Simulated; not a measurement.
Computed results, one entry a study.

```xyz
14
Lattice="0.000 4.252 4.252 4.252 0.000 4.252 4.252 4.252 0.000" Properties=species:S:1:pos:R:3 pbc="T T T" subject="Collinear magnetic orders of CoRh2O4" method="PBE with U = 3.5 eV on Co d and U = 2 eV on Rh d; plane-wave spin-polarised DFT, collinear, default PAW files, self-consistent single point (and 2 further levels or steps)" program="unnamed code" settings_of_one_run="cutoff 420 eV, 6×6×6 k-mesh, Fermi-Dirac occupations, smearing width 0.02 eV, start orbitals atoms" cost="10 runs, 19 min in all on 4 threads of Arm Neoverse V1, shared host (the runs of this entry)" notes="In doubt: warnings of the run leave room for a lower electronic state (in some of the runs), so energies may not be the lowest and differences between runs may mislead. The program’s warnings: symmetry narrowed by occupation matrices. Functional: PBE with U = 3.5 eV on Co d and U = 2 eV on Rh d. The cell is a computed entry of a database, at its computed volume; whether it is the phase that this substance takes at low temperature was not checked, so the results belong to this structure alone." lowest_state_found="antiferromagnetic (initial ferri +−++++)" largest_site_moment_in_that_state="2.41 μB" net_moment_a_cell_in_that_state="0 μB" next_state="ferromagnetic, 8.49 meV a magnetic atom higher"
Co    4.252    4.252    4.252
Co    6.378    6.378    6.378
Rh    3.189    3.189    1.063
Rh    1.063    1.063    1.063
Rh    3.189    1.063    3.189
Rh    1.063    3.189    3.189
O     5.239    7.516    5.239
O     7.516    7.516    7.516
O     5.239    5.239    7.516
O     5.390    5.390    3.113
O     5.390    3.113    5.390
O     7.516    5.239    5.239
O     3.113    3.113    3.113
O     3.113    5.390    5.390
```

[Logs and program files are shortened in this print: banners, set-up blocks, solver, clock and traceback lines can be left out without a mark of their own.]

[Logs are printed without paths, hosts, clocks, repeated set-up lines and the standing remarks that a program may print on its own settings, such as how far it seeks lower states.]

[Hosts, paths, dates, database ids (printed as entryN), source tags and the programs' standing remarks are cut or masked in the printed files.]

[Where a cell is said to come from a database of computed structures, the database is the Materials Project.]
